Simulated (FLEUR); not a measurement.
## Energy mapping worked by hand: MnAs

Can a spin model with two couplings foretell the energy of a further order of MnAs?

Calculated with FLEUR MaX-R8.1; PBE; all-electron FLAPW, Dirac cores, scalar-relativistic bands.

**Measured values to reproduce.**

“Tunable Second-Order Structural Transition in As-Deficient MnAs” (2024, arxiv:2408.07781) quotes from earlier work for MnAs, hexagonal NiAs-type (stoichiometric single crystal from earlier work, 0 K): moment (saturation moment per Mn at 0 K, earlier single crystal) 3.4 ± 0.03 μB [literature value quoted from ref. [15]; 0 K value is necessarily extrapolated].

The database entry behind the starting cell differs from later determinations by our own check (0.1 to 0.3 % short, probably kX units), so it need not match the best structure at ambient conditions.

### 1. Set-up

It takes space group P6_3/mmc (No. 194, hexagonal). The conventional cell has a = 3.710 Å, b = 3.710 Å, c = 5.691 Å, α = 90.00°, β = 90.00°, γ = 120.00°. Mn has 6 As at 2.57 Å and 2 Mn at 2.85 Å nearest. Nearest to As lie 6 Mn at 2.57 Å. Farther neighbours are not listed.

Structure file:

```xyz
4
Lattice="3.7100 0.0000 0.0000 -1.8550 3.2130 0.0000 0.0000 0.0000 5.6910" Properties=species:S:1:pos:R:3 pbc="T T T"
Mn    0.0000    0.0000    0.0000
Mn    0.0000    0.0000    2.8455
As    0.0000    2.1420    1.4227
As    1.8550    1.0710    4.2683
```

### 2. The parallel order

All energies count from this run.

inpgen writes inp.xml from crystal.txt; cutoffs, mixing, functional, smearing and local orbitals are then set in the file. The k list default-1 (kpts.xml, not shown) is a Γ-centred 10×10×6 mesh; where the ranks do not divide the number of points, some are split in two of half the weight.

File inp.xml:

```
<?xml version="1.0" encoding="UTF-8" standalone="no"?>
<fleurInput fleurInputVersion="0.39">
   <comment>
      MnAs
   </comment>
   <calculationSetup>
      <cutoffs Kmax="3.6" Gmax="10.8" GmaxXC="10.8" numbands="0"/>
      <scfLoop itmax="90" minDistance="0.00002" maxIterBroyd="15" imix="Anderson" alpha="0.05" precondParam="0.0" spinf="2.0" sdNocoIR="T"/>
      <coreElectrons ctail="T" frcor="F" kcrel="0" coretail_lmax="0"/>
      <xcFunctional name="pbe" relativisticCorrections="F"/>
      <magnetism jspins="2"/>
      <soc l_soc="F" theta="0.0" phi="0.0" spav="F"/>
      <expertModes spex="0" secvar="F"/>
      <geometryOptimization l_f="F" forcealpha="1.0" forcemix="BFGS" epsdisp="0.00001" epsforce="0.00001"/>
      <ldaU l_linMix="F" mixParam="0.05" spinf="1.0"/>
   </calculationSetup>
   <cell>
      <bzIntegration valenceElectrons="60.0" mode="hist" fermiSmearingEnergy="0.00183747">
         <kPointListSelection listName="default-1"/>
         <xi:include xmlns:xi="http://www.w3.org/2001/XInclude" href="kpts.xml"> </xi:include>
      </bzIntegration>
      <xi:include xmlns:xi="http://www.w3.org/2001/XInclude" href="sym.xml"> </xi:include>
      <bulkLattice scale="1.0">
         <bravaisMatrix>
            <row-1>    7.0108839222282047     0.0000000000188973     0.0000000000000000</row-1>
            <row-2>   -3.5054419611141023     6.0716035796279417     0.0000000000000000</row-2>
            <row-3>    0.0000000000000000     0.0000000000000000    10.7544313750985996</row-3>
         </bravaisMatrix>
      </bulkLattice>
   </cell>
   <atomSpecies>
      <species name="Manganese 3.501" element="Mn" atomicNumber="25">
         <mtSphere radius="2.37" gridPoints="783" logIncrement="0.016"/>
         <atomicCutoffs lmax="8" lnonsphr="6"/>
         <electronConfig flipSpins="F">
            <coreConfig>(1s1/2) (2s1/2) (2p1/2) (2p3/2)</coreConfig>
            <valenceConfig>(3s1/2) (3p1/2) (3p3/2) (4s1/2) (3d3/2) (3d5/2)</valenceConfig>
            <stateOccupation state="(3d3/2)" spinUp="1.2505" spinDown="0.7495"/>
            <stateOccupation state="(3d5/2)" spinUp="3.0" spinDown="0.0"/>
         </electronConfig>
         <energyParameters s="4" p="4" d="3" f="4"/>
         <lo type="SCLO" l="0" n="3" eDeriv="0"/>
         <lo type="SCLO" l="1" n="3" eDeriv="0"/>
      </species>
      <species name="Arsenic (As)" element="As" atomicNumber="33">
         <mtSphere radius="2.37" gridPoints="783" logIncrement="0.016"/>
         <atomicCutoffs lmax="8" lnonsphr="6"/>
         <electronConfig flipSpins="F">
            <coreConfig>(1s1/2) (2s1/2) (2p1/2) (2p3/2) (3s1/2) (3p1/2) (3p3/2)</coreConfig>
            <valenceConfig>(4s1/2) (3d3/2) (3d5/2) (4p1/2) (4p3/2)</valenceConfig>
            <stateOccupation state="(4p1/2)" spinUp="0.500000" spinDown="0.500000"/>
            <stateOccupation state="(4p3/2)" spinUp="1.000000" spinDown="1.000000"/>
         </electronConfig>
         <energyParameters s="4" p="4" d="3" f="4"/>
      </species>
   </atomSpecies>
   <atomGroups>
      <atomGroup species="Manganese 3.501">
         <relPos label="                   1">.0000000000 .0000000000 .0000000000</relPos>
         <relPos label="                   2">.0000000000 .0000000000 1.000/2.000</relPos>
         <force calculate="T" relaxXYZ="TTT"/>
      </atomGroup>
      <atomGroup species="Arsenic (As)">
         <relPos label="                   3">1.000/3.000 -1.000/3.000 1.000/4.000</relPos>
         <relPos label="                   4">-1.000/3.000 1.000/3.000 -1.000/4.000</relPos>
         <force calculate="T" relaxXYZ="TTT"/>
      </atomGroup>
   </atomGroups>
   <output dos="F" band="F" slice="F">
      <bandDOS minEnergy="-.5*Htr" maxEnergy="0.5*Htr" sigma="0.015" storeEVData="T"/>
      <plotting iplot="0" polar="F">
         <plot TwoD="T" vec1="  1.0  0.0  0.0" vec2="  0.0  1.0  0.0" vec3="  0.0  0.0  1.0" zero="  0.0  0.0  0.0" file="plot"/>
      </plotting>
      <moessbauerParams electricFieldGradient="F" isomerShift="F" coreHyperfine="F" valenceHyperfine="F"/>
   </output>
</fleurInput>
```

File crystal.txt:

```
MnAs
&input film=F cartesian=F /
3.70999999998  0.00000000001  0.00000000000
-1.85499999999  3.21295424802  0.00000000000
0.00000000000  0.00000000000  5.69100000000
1.8897261246
1.0 1.0 1.0

4
25 0.00000000000  0.00000000000  0.00000000000 : 3.501
25 0.00000000000  0.00000000000  0.50000000000 : 3.501
33 0.33333333333  0.66666666667  0.25000000000
33 0.66666666667  0.33333333333  0.75000000000

&kpt div1=10 div2=10 div3=6 gamma=T /
```

The run is started by

```bash
$ OMP_NUM_THREADS=1 inpgen -f crystal.txt > inpgen.log  # inp.xml is then edited as shown
$ OMP_NUM_THREADS=1 mpirun -n 4 fleur_MPI > fleur.log
```

What it wrote:

```text
Welcome to FLEUR        (www.flapw.de)
      MaX-Release 8.1          (www.max-centre.eu)

 ========== k-point set info ==========
 Selected k-point list: default-1
 k-point list type: mesh
 10 x 10 x 6
 Number of k points: 56

 [... set-up left out ...]
 Iteration:     1   Distance:       7.29151268 me/bohr^3
 Iteration:     2   Distance:       6.18987757 me/bohr^3
 Iteration:     3   Distance:       4.93036874 me/bohr^3
 Iteration:     4   Distance:       2.06696185 me/bohr^3
 Iteration:     5   Distance:       1.70638630 me/bohr^3
[...]
<sumOfEigenvalues value="    -3950.8197379194">
               <coreElectrons value="-3906.1291030451"/>
               <valenceElectrons value="-44.6906348743"/>
            </sumOfEigenvalues>
         [... left out ...]
            <freeEnergy value="-6839.4994151563"/>
            <extrapolationTo0K value="-6839.4990908108"/>
         </totalEnergy>
         <densityConvergence units="me/bohr^3">
            <chargeDensity spin="1" distance="0.0000048433"/>
            <chargeDensity spin="2" distance="0.0000096935"/>
            <overallChargeDensity distance="0.0000087078"/>
            <spinDensity distance="0.0000126103"/>
         </densityConvergence>
      </iteration>
```

Run time: 28 s. Hardware: 4 MPI ranks of Intel Xeon 6975P-C (Granite Rapids), shared host; peak memory 0.27 GiB.

Spin moment in the muffin-tin sphere by atom:

```
atom  spin moment in the muffin-tin sphere (μB)
 Mn1                                       3.35
 Mn2                                       3.35
 As3                                      -0.15
 As4                                      -0.15
```

This step gave:

```
free energy                                                       : -186112.2603 eV
program's band gap on this mesh (in a metal only a level spacing) : 0.002881 eV
magnetization                                                     : 6.556 μB
final state                                                       : ferromagnetic, with opposed induced moments
```

After 22 cycles the largest moment stands at 3.35 μB.

### 3. The orders used for the fit

The other orders were run with the same settings, on meshes that hold the same points. Free energies are divided by the number of Mn atoms; q is in fractions of the reciprocal vectors of the first run's cell.

```
              order  atoms     mesh  free energy (eV)    eV per Mn  largest moment (μB)
               F ++      4  10×10×6      -186112.2603  -93056.1302                 3.35
              AF +-      4  10×10×6      -186112.0281  -93056.0141                 3.17
AF q=(0,1/2,0) +-+-      8   10×5×6      -372224.1561  -93056.0390                 3.13
```

### 4. Counting neighbours

With E = −Σ J e_i·e_j over ordered pairs of unit vectors, turning a neighbour from parallel to opposed costs 2J a Mn atom. So an order lies 2 Σ n J over the parallel one, n being the opposed neighbours in each shell.

```
shell  distance (Å)  neighbours  opposed in AF +-  opposed in AF q=(0,0,1/2) +-+-  opposed in AF q=(0,1/2,0) +-+-  opposed in AF q=(0,1/2,0) +--+
   J1          2.85           2                 2                               1                               0                               2
   J2          3.71           6                 0                               0                               4                               4
   J3          4.68          12                12                               6                               8                               4
```

Only J1 and J2 are kept.

### 5. Solving

```
2 × 2 × J1 = +116.1 meV    (AF +-)
2 × 4 × J2 = +91.1 meV    (AF q=(0,1/2,0) +-+-)
J1 = +29.02 meV
J2 = +11.39 meV
```

### 6. The test

The couplings now give the orders that were left out:

```
2 × 1 × (+29.02) = +58.0 meV    (AF q=(0,0,1/2) +-+-)
2 × 2 × (+29.02) + 2 × 4 × (+11.39) = +207.2 meV    (AF q=(0,1/2,0) +--+)
```

The runs themselves:

```
              order  atoms     mesh  free energy (eV)    eV per Mn  largest moment (μB)  over the parallel order (meV)  foretold (meV)
AF q=(0,0,1/2) +-+-      8  10×10×3      -372224.3560  -93056.0890                 3.24                          +41.2           +58.0
AF q=(0,1/2,0) +--+      8   10×5×6      -372224.1437  -93056.0359                 3.31                          +94.2          +207.2
```

### 7. Summary of results

```yaml
j1_mn_mn_at_2p85_a: 29.0 meV
j2_mn_mn_at_3p71_a: 11.4 meV
largest_miss_on_the_orders_left_out: 113 meV
```

What this shows: The model misses the 2 orders left out by 113 meV at most, 97 % of the largest distance from the parallel order, so it fails: these couplings alone don't describe the crystal. The largest moments of the orders differ by 6.6 % of the greatest. Shells that were dropped are folded into the couplings or show in the miss. A measured saturation moment is set beside the net spin moment of the cell, divided by the number of magnetic atoms; the orbital part is not in it.

Comparison with the measured values:

| quantity | measured | PBE |
| --- | --- | --- |
| moment (Mn) (μB) | 3.4 | 3.28 (-3.6 %) |

Measured values from arxiv:2408.07781 (2024).

Verdict: The moment is off by -3.6 %. No cell relaxation is part of this session.

[Logs and program files are shortened in this print: banners, set-up blocks, solver, clock and traceback lines can be left out without a mark of their own.]

[Logs are printed without paths, hosts, clocks, repeated set-up lines and the standing remarks that a program may print on its own settings, such as how far it seeks lower states.]

[Hosts, paths, dates, database ids (printed as entryN), source tags and the programs' standing remarks are cut or masked in the printed files.]

[Where a cell is said to come from a database of computed structures, the database is the Materials Project.]
